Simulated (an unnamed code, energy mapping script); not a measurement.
# EuO: energy mapping under LDA+U (4.8 eV), part 2 of 3

How strongly do the moments of EuO couple under LDA+U (4.8 eV)? The plan is to run several orders and fit a Heisenberg model.

LDA with U = 4.8 eV on Eu f, ortho-atomic projectors, cold occupations, cutoff 350 eV, D4 dispersion; plane waves, U on orthogonalised atomic orbitals unless named otherwise, collinear spin, no spin–orbit coupling.

So far. Step 4 (Run 2 (compensated +−; cell A, 4 atoms)): The run ends antiferromagnetic, 24.22 meV a magnetic atom above the parallel order of its cell. Step 5 (Parallel start in cell B (4 atoms)): The run ends ferromagnetic. For each magnetic atom its energy differs from the parallel run of the first cell by 1.05 meV, an error that one common reference would have brought in.

**6. Compensated +− start in cell B (4 atoms)**

This order reverses 8 of the 12 neighbours at 3.64 Å, 0 of the 6 neighbours at 5.14 Å and 16 of the 24 neighbours at 6.30 Å, counted for an average magnetic atom.

input.yaml

```yaml
crystal:
  lattice:
    - [0.0, -2.57195, -2.57195]
    - [0.0, 2.57195, -2.57195]
    - [5.1439, 0.0, 0.0]
  atoms:
    - { symbol: Eu, position: [0.5, 0.5, 0.5], spin: 7.0 }
    - { symbol: Eu, position: [0.0, 0.0, 0.0], spin: -7.0 }
    - { symbol: O, position: [0.5, 0.5, 0.0] }
    - { symbol: O, position: [0.0, 0.0, 0.5] }
magnetization:
  spin_polarized: true
kpoints:
  mp_grid: { grid: [7, 7, 5] }
hamiltonian:
  xc: lda
  hubbard:
    sites:
      - { species: Eu, l: f, u_eff: 4.8 }
      - { site: 0, l: f, u_eff: 4.8, starting_ns: [{ spin: up, occupation_matrix: eu1_major }, { spin: down, occupation_matrix: eu1_minor }] }
      - { site: 1, l: f, u_eff: 4.8, starting_ns: [{ spin: up, occupation_matrix: eu1_minor }, { spin: down, occupation_matrix: eu1_major }] }
    projectors: ortho-atomic
    occupation_matrices:
      eu1_major:
        matrix:
          - [0.983, 0.0, 0.0, 0.0, 0.0, 0.0, 0.0]
          - [0.0, 0.988, 0.0, 0.0, 0.0, 0.004, 0.0]
          - [0.0, 0.0, 0.988, 0.0, 0.0, 0.0, -0.004]
          - [0.0, 0.0, 0.0, 0.991, 0.0, 0.0, 0.0]
          - [0.0, 0.0, 0.0, 0.0, 0.983, 0.0, 0.0]
          - [0.0, 0.004, 0.0, 0.0, 0.0, 0.986, 0.0]
          - [0.0, 0.0, -0.004, 0.0, 0.0, 0.0, 0.986]
      eu1_minor:
        matrix:
          - [0.005, 0.0, 0.0, 0.0, 0.0, 0.0, 0.0]
          - [0.0, 0.003, 0.0, 0.0, 0.0, -0.002, 0.0]
          - [0.0, 0.0, 0.003, 0.0, 0.0, 0.0, 0.002]
          - [0.0, 0.0, 0.0, 0.002, 0.0, 0.0, 0.0]
          - [0.0, 0.0, 0.0, 0.0, 0.001, 0.0, 0.0]
          - [0.0, -0.002, 0.0, 0.0, 0.0, 0.004, 0.0]
          - [0.0, 0.0, 0.002, 0.0, 0.0, 0.0, 0.004]
  dispersion: d4
scf:
  occupations: { method: cold, width: 0.05 }
output:
  eigenvalues: true
basis:
  ecutwfc: 350.0
```

On the command line:

```sh
$ dft run input.yaml --threads 4 --pin off --max-ram 8192MiB --backend cpu --events-out ev --progress --plain --runs-dir out
```

Numbers of over 12 decimals in the logs are rounded to 6 here.

Log:

```text
[...]
Crystal: 4 atoms, lattice volume = 68.053 Å³
Basis set: ecut = 350 eV, 1023 PW (Γ)
Bands: 36, of which v1, the nominal top of the filled ones, is band 23 counted from 1 (22 counted from 0)
Symmetry: 8 space group operations
k-points: 48 of 245
[...]
Starting moments: Σ|m| = 14 μB on 2 of 4 sites
[...]
k-point 1 ↑: bands = [... 19 lower, 12.1345, 12.2931, 12.6165, 12.6165, 13.0121, 14.2877, 15.4860, 16.2936, ... 9 higher]
  k-point 2 ↑: bands = [... 19 lower, 12.0693, 12.2017, 12.5998, 12.5998, 13.4965, 14.6974, 15.2360, 16.3632, ... 9 higher]
  k-point 47 ↓: bands = [... 19 lower, 12.0782, 12.1382, 12.1633, 12.1942, 14.9457, 15.0677, 16.8843, 16.9200, ... 9 higher]
Occupation matrices written to <dir>
[key lines of the parts left out:]
SCF converged after 20 iterations
Magnetization: 0.0000 μB (23.0000 up, 23.0000 down)
Free energy (F): -18248.187889 eV
Fermi energy:    12.737179 eV
```

Run time: 3.5 s. Hardware: 4 threads of Arm Neoverse V1, shared host; peak memory 0.45 GiB.

The run ends antiferromagnetic, 24.43 meV a magnetic atom above the parallel order of its cell.

**7. Run 5 (parallel; cell C, 6 atoms)**

The parallel order again, as the reference for this cell.

Changes to input.yaml since step 6:

```diff
@@ -2,10 +2,12 @@
   lattice:
-    - [0.0, -2.57195, -2.57195]
+    - [0.0, 2.57195, 2.57195]
     - [0.0, 2.57195, -2.57195]
-    - [5.1439, 0.0, 0.0]
+    - [-7.71585, -2.57195, 0.0]
   atoms:
-    - { symbol: Eu, position: [0.5, 0.5, 0.5], spin: 7.0 }
-    - { symbol: Eu, position: [0.0, 0.0, 0.0], spin: -7.0 }
+    - { symbol: Eu, position: [0.0, 0.0, 0.0], spin: 7.0 }
+    - { symbol: Eu, position: [0.333333333, 0.333333333, 0.666666667], spin: 7.0 }
+    - { symbol: Eu, position: [0.666666667, 0.666666667, 0.333333333], spin: 7.0 }
+    - { symbol: O, position: [0.833333333, 0.833333333, 0.666666667] }
+    - { symbol: O, position: [0.166666667, 0.166666667, 0.333333333] }
     - { symbol: O, position: [0.5, 0.5, 0.0] }
-    - { symbol: O, position: [0.0, 0.0, 0.5] }
 magnetization:
@@ -13,3 +15,3 @@
 kpoints:
-  mp_grid: { grid: [7, 7, 5] }
+  mp_grid: { grid: [7, 7, 7] }
 hamiltonian:
@@ -20,3 +22,4 @@
       - { site: 0, l: f, u_eff: 4.8, starting_ns: [{ spin: up, occupation_matrix: eu1_major }, { spin: down, occupation_matrix: eu1_minor }] }
-      - { site: 1, l: f, u_eff: 4.8, starting_ns: [{ spin: up, occupation_matrix: eu1_minor }, { spin: down, occupation_matrix: eu1_major }] }
+      - { site: 1, l: f, u_eff: 4.8, starting_ns: [{ spin: up, occupation_matrix: eu1_major }, { spin: down, occupation_matrix: eu1_minor }] }
+      - { site: 2, l: f, u_eff: 4.8, starting_ns: [{ spin: up, occupation_matrix: eu1_major }, { spin: down, occupation_matrix: eu1_minor }] }
     projectors: ortho-atomic
```

Log:

```text
[...]
Crystal: 6 atoms, lattice volume = 102.080 Å³
Basis set: ecut = 350 eV, 1531 PW (Γ)
Bands: 54, of which v1, the nominal top of the filled ones, is band 35 counted from 1 (34 counted from 0)
Symmetry: 24 space group operations
k-points: 64 of 343
[...]
Starting moments: Σ|m| = 21 μB on 3 of 6 sites
[...]
k-point 1 ↑: bands = [... 31 lower, 11.9726, 11.9731, 11.9731, 12.0637, 12.1016, 12.1016, 12.1034, 12.5191, ... 15 higher]
  k-point 2 ↑: bands = [... 31 lower, 11.9860, 11.9872, 11.9872, 12.0779, 12.0779, 12.0849, 12.1396, 12.4777, ... 15 higher]
  k-point 63 ↓: bands = [... 31 lower, 19.0085, 19.3757, 20.7400, 20.8052, 20.8189, 20.8301, 20.8695, 20.8803, ... 15 higher]
Occupation matrices written to <dir>
[key lines of the parts left out:]
SCF converged after 16 iterations
Magnetization: 21.0000 μB (45.0000 up, 24.0000 down)
Free energy (F): -27372.355780 eV
Fermi energy:    12.666421 eV
```

Run time: 22 s. Hardware: 4 threads; peak memory 0.74 GiB; 76 s of CPU time.

The run ends ferromagnetic. For each magnetic atom its energy differs from the parallel run of the first cell by 0.77 meV, an error that one common reference would have brought in.

**8. Order 6: uncompensated ++−, cell C of 6 atoms**

This order reverses 5.33 of the 12 neighbours at 3.64 Å, 1.33 of the 6 neighbours at 5.14 Å and 16 of the 24 neighbours at 6.30 Å, counted for an average magnetic atom.

Changes to input.yaml since step 7:

```diff
@@ -8,3 +8,3 @@
     - { symbol: Eu, position: [0.333333333, 0.333333333, 0.666666667], spin: 7.0 }
-    - { symbol: Eu, position: [0.666666667, 0.666666667, 0.333333333], spin: 7.0 }
+    - { symbol: Eu, position: [0.666666667, 0.666666667, 0.333333333], spin: -7.0 }
     - { symbol: O, position: [0.833333333, 0.833333333, 0.666666667] }
@@ -23,3 +23,3 @@
       - { site: 1, l: f, u_eff: 4.8, starting_ns: [{ spin: up, occupation_matrix: eu1_major }, { spin: down, occupation_matrix: eu1_minor }] }
-      - { site: 2, l: f, u_eff: 4.8, starting_ns: [{ spin: up, occupation_matrix: eu1_major }, { spin: down, occupation_matrix: eu1_minor }] }
+      - { site: 2, l: f, u_eff: 4.8, starting_ns: [{ spin: up, occupation_matrix: eu1_minor }, { spin: down, occupation_matrix: eu1_major }] }
     projectors: ortho-atomic
```

Log:

```text
[...]
Crystal: 6 atoms, lattice volume = 102.080 Å³
Basis set: ecut = 350 eV, 1531 PW (Γ)
Bands: 54, of which v1, the nominal top of the filled ones, is band 35 counted from 1 (34 counted from 0)
Symmetry: 8 space group operations
k-points: 64 of 343
[...]
Starting moments: Σ|m| = 21 μB on 3 of 6 sites
[...]
k-point 1 ↑: bands = [... 31 lower, 12.1317, 12.1317, 12.4799, 12.5538, 12.5538, 12.6472, 12.6472, 12.9579, ... 15 higher]
  k-point 2 ↑: bands = [... 31 lower, 12.1098, 12.1098, 12.3935, 12.5560, 12.5560, 12.6311, 12.6311, 12.7939, ... 15 higher]
  k-point 63 ↓: bands = [... 31 lower, 13.3291, 14.1158, 15.0211, 17.0598, 17.7238, 17.9657, 18.5580, 18.8762, ... 15 higher]
Occupation matrices written to <dir>
[key lines of the parts left out:]
SCF converged after 18 iterations
Magnetization: 6.9977 μB (37.9989 up, 31.0011 down)
Free energy (F): -27372.301772 eV
Fermi energy:    12.676778 eV
```

Wall time 18 s (4 threads); peak memory 0.76 GiB.

The run ends ferrimagnetic, 18.03 meV a magnetic atom above the parallel order of its cell.

**9. Order 7: parallel, cell D of 6 atoms**

The parallel order again, as the reference for this cell.

This run holds the same structure in another cell (b 3.637 → 5.144 Å, c 8.133 → 6.300 Å, α 102.9 → 114.1°, β 102.9 → 106.8°).

Changes to input.yaml since step 8:

```diff
@@ -2,12 +2,12 @@
   lattice:
-    - [0.0, 2.57195, 2.57195]
-    - [0.0, 2.57195, -2.57195]
-    - [-7.71585, -2.57195, 0.0]
+    - [0.0, -2.57195, -2.57195]
+    - [-5.1439, 0.0, 0.0]
+    - [2.57195, 5.1439, -2.57195]
   atoms:
+    - { symbol: Eu, position: [0.666666667, 0.666666667, 0.333333333], spin: 7.0 }
+    - { symbol: Eu, position: [0.333333333, 0.333333333, 0.666666667], spin: 7.0 }
     - { symbol: Eu, position: [0.0, 0.0, 0.0], spin: 7.0 }
-    - { symbol: Eu, position: [0.333333333, 0.333333333, 0.666666667], spin: 7.0 }
-    - { symbol: Eu, position: [0.666666667, 0.666666667, 0.333333333], spin: -7.0 }
-    - { symbol: O, position: [0.833333333, 0.833333333, 0.666666667] }
-    - { symbol: O, position: [0.166666667, 0.166666667, 0.333333333] }
-    - { symbol: O, position: [0.5, 0.5, 0.0] }
+    - { symbol: O, position: [0.666666667, 0.166666667, 0.333333333] }
+    - { symbol: O, position: [0.333333333, 0.833333333, 0.666666667] }
+    - { symbol: O, position: [0.0, 0.5, 0.0] }
 magnetization:
@@ -15,3 +15,3 @@
 kpoints:
-  mp_grid: { grid: [7, 7, 7] }
+  mp_grid: { grid: [8, 8, 8] }
 hamiltonian:
@@ -23,3 +23,3 @@
       - { site: 1, l: f, u_eff: 4.8, starting_ns: [{ spin: up, occupation_matrix: eu1_major }, { spin: down, occupation_matrix: eu1_minor }] }
-      - { site: 2, l: f, u_eff: 4.8, starting_ns: [{ spin: up, occupation_matrix: eu1_minor }, { spin: down, occupation_matrix: eu1_major }] }
+      - { site: 2, l: f, u_eff: 4.8, starting_ns: [{ spin: up, occupation_matrix: eu1_major }, { spin: down, occupation_matrix: eu1_minor }] }
     projectors: ortho-atomic
```

Log:

```text
[...]
Crystal: 6 atoms, lattice volume = 102.080 Å³
Basis set: ecut = 350 eV, 1543 PW (Γ)
Bands: 54, of which v1, the nominal top of the filled ones, is band 35 counted from 1 (34 counted from 0)
Symmetry: 12 space group operations
k-points: 150 of 512
[...]
Starting moments: Σ|m| = 21 μB on 3 of 6 sites
[...]
k-point 1 ↑: bands = [... 31 lower, 12.0066, 12.0132, 12.0464, 12.0660, 12.0863, 12.0969, 12.1042, 12.1138, ... 15 higher]
  k-point 2 ↑: bands = [... 31 lower, 11.9975, 12.0446, 12.0507, 12.0694, 12.0768, 12.0924, 12.0934, 12.1076, ... 15 higher]
  k-point 149 ↓: bands = [... 31 lower, 19.3719, 19.3719, 19.8837, 19.8837, 20.7841, 20.7841, 20.7874, 20.7874, ... 15 higher]
Occupation matrices written to <dir>
[key lines of the parts left out:]
SCF converged after 17 iterations
Magnetization: 21.0000 μB (45.0000 up, 24.0000 down)
Free energy (F): -27372.358084 eV
Fermi energy:    12.696239 eV
```

It took 48 s on 4 threads; peak memory 1.2 GiB; 2.9 min of CPU time.

The run ends ferromagnetic. For each magnetic atom its energy differs from the parallel run of the first cell by 0.02 meV, an error that one common reference would have brought in.

**10. Uncompensated ++− start in cell D (6 atoms)**

This order reverses 6.67 of the 12 neighbours at 3.64 Å, 2.67 of the 6 neighbours at 5.14 Å and 8 of the 24 neighbours at 6.30 Å, counted for an average magnetic atom.

Changes to input.yaml since step 9:

```diff
@@ -8,3 +8,3 @@
     - { symbol: Eu, position: [0.333333333, 0.333333333, 0.666666667], spin: 7.0 }
-    - { symbol: Eu, position: [0.0, 0.0, 0.0], spin: 7.0 }
+    - { symbol: Eu, position: [0.0, 0.0, 0.0], spin: -7.0 }
     - { symbol: O, position: [0.666666667, 0.166666667, 0.333333333] }
@@ -23,3 +23,3 @@
       - { site: 1, l: f, u_eff: 4.8, starting_ns: [{ spin: up, occupation_matrix: eu1_major }, { spin: down, occupation_matrix: eu1_minor }] }
-      - { site: 2, l: f, u_eff: 4.8, starting_ns: [{ spin: up, occupation_matrix: eu1_major }, { spin: down, occupation_matrix: eu1_minor }] }
+      - { site: 2, l: f, u_eff: 4.8, starting_ns: [{ spin: up, occupation_matrix: eu1_minor }, { spin: down, occupation_matrix: eu1_major }] }
     projectors: ortho-atomic
```

Log:

```text
[...]
Crystal: 6 atoms, lattice volume = 102.080 Å³
Basis set: ecut = 350 eV, 1543 PW (Γ)
Bands: 54, of which v1, the nominal top of the filled ones, is band 35 counted from 1 (34 counted from 0)
Symmetry: 4 space group operations
k-points: 150 of 512
[...]
Starting moments: Σ|m| = 21 μB on 3 of 6 sites
[...]
k-point 1 ↑: bands = [... 31 lower, 12.0885, 12.1564, 12.1609, 12.2484, 12.4732, 12.5156, 12.5407, 13.8632, ... 15 higher]
  k-point 2 ↑: bands = [... 31 lower, 12.1263, 12.1542, 12.1542, 12.2866, 12.3893, 12.4755, 12.4803, 13.6367, ... 15 higher]
  k-point 149 ↓: bands = [... 31 lower, 15.7381, 15.8254, 16.4092, 16.4163, 17.1923, 17.4828, 18.6059, 18.8328, ... 15 higher]
Occupation matrices written to <dir>
[key lines of the parts left out:]
SCF converged after 21 iterations
Magnetization: 7.0000 μB (38.0000 up, 31.0000 down)
Free energy (F): -27372.288479 eV
Fermi energy:    12.651519 eV
```

The job ended after 52 s (4 threads; peak memory 1.3 GiB; 3.3 min of CPU time).

The run ends ferrimagnetic, 23.24 meV a magnetic atom above the parallel order of its cell.

[end of part 2 of 3]

[Logs and program files are shortened in this print: banners, set-up blocks, solver, clock and traceback lines can be left out without a mark of their own.]

[Logs are printed without paths, hosts, clocks, repeated set-up lines and the standing remarks that a program may print on its own settings, such as how far it seeks lower states.]

[Hosts, paths, dates, database ids (printed as entryN), source tags and the programs' standing remarks are cut or masked in the printed files.]

[Where a cell is said to come from a database of computed structures, the database is the Materials Project.]
